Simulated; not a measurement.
```json
{"subject": "Angle-resolved view of the (100) face of rock-salt HfN (20-atom slab)", "lattice_ang": [[3.1905, 0.0, 0.0], [-3.1905, 3.1905, 0.0], [0.0, 0.0, 33.304]], "atoms": [["Hf", 0.0, 0.0, 0.801], ["N", 0.0, 0.5, 0.8065], ["Hf", 0.0, 0.5, 0.7365], ["N", 0.0, 0.0, 0.7368], ["Hf", 0.0, 0.0, 0.6693], ["N", 0.0, 0.5, 0.6689], ["Hf", 0.0, 0.5, 0.6016], ["N", 0.0, 0.0, 0.6016], ["Hf", 0.0, 0.0, 0.5339], ["N", 0.0, 0.5, 0.5339], ["Hf", 0.0, 0.5, 0.4661], ["N", 0.0, 0.0, 0.4661], ["Hf", 0.0, 0.0, 0.3984], ["N", 0.0, 0.5, 0.3984], ["Hf", 0.0, 0.5, 0.3307], ["N", 0.0, 0.0, 0.3311], ["Hf", 0.0, 0.0, 0.2635], ["N", 0.0, 0.5, 0.2632], ["Hf", 0.0, 0.5, 0.199], ["N", 0.0, 0.0, 0.1935]], "method": "DFT, PBEsol, plane-wave PAW, scalar-relativistic; PAW set soft_1", "program": "unnamed code", "settings_of_one_run": "cutoff 420 eV, 12×12×1 k-mesh, Fermi-Dirac occupations, smearing width 0.02 eV, photon energies (21.2, 40.8, 1486.7, 2984.3, 5414.7) eV, gaussian fwhm 0.2 eV, lorentzian fwhm at zero 0.2 eV, lorentzian slope 0.05 eV per eV, sample temperature 77 K, light linear, analyser angle 30 deg from the beam (unpolarised) or the polarisation (linear), emission gaussian fwhm 0.2 eV, DOS method Gaussian, spectral half width 0.2 eV, supercell matrix ([1, 0, 0], [0, 1, 0], [0, 0, 1]), primitive lattice ([3.190466, 0.0, 0.0], [-3.190466, 3.190466, 0.0], [0.0, 0.0, 33.304]) Å, paw, PAW set soft 1", "cost": "2 runs, 11 min in all on 4 threads of AMD EPYC 7571, shared host (the runs of this entry)", "notes": "The program’s warnings: xc potential rough in thin density. Spin–orbit coupling is left out, which matters for the heavy atoms here.", "results": {"work_function": "2.33 eV", "hf_5d_centre_of_the_filled_part_above_minus_10_ev_from_the_plotted_curve_middle": "-4.52 eV", "hf_5d_centre_of_the_filled_part_above_minus_10_ev_from_the_plotted_curve_layer_1": "-4.10 eV", "hf_5d_centre_of_the_filled_part_above_minus_10_ev_from_the_plotted_curve_layer_3": "-4.56 eV"}}
```

[Logs are printed without paths, hosts, clocks, repeated set-up lines and the standing remarks that a program may print on its own settings, such as how far it seeks lower states.]

[Hosts, paths, dates, database ids (printed as entryN), source tags and the programs' standing remarks are cut or masked in the printed files.]

[Maps of the electrostatic potential energy from the program leave out the sawtooth potential of an applied field or a dipole correction, so their vacuum need not be flat; work functions include it.]
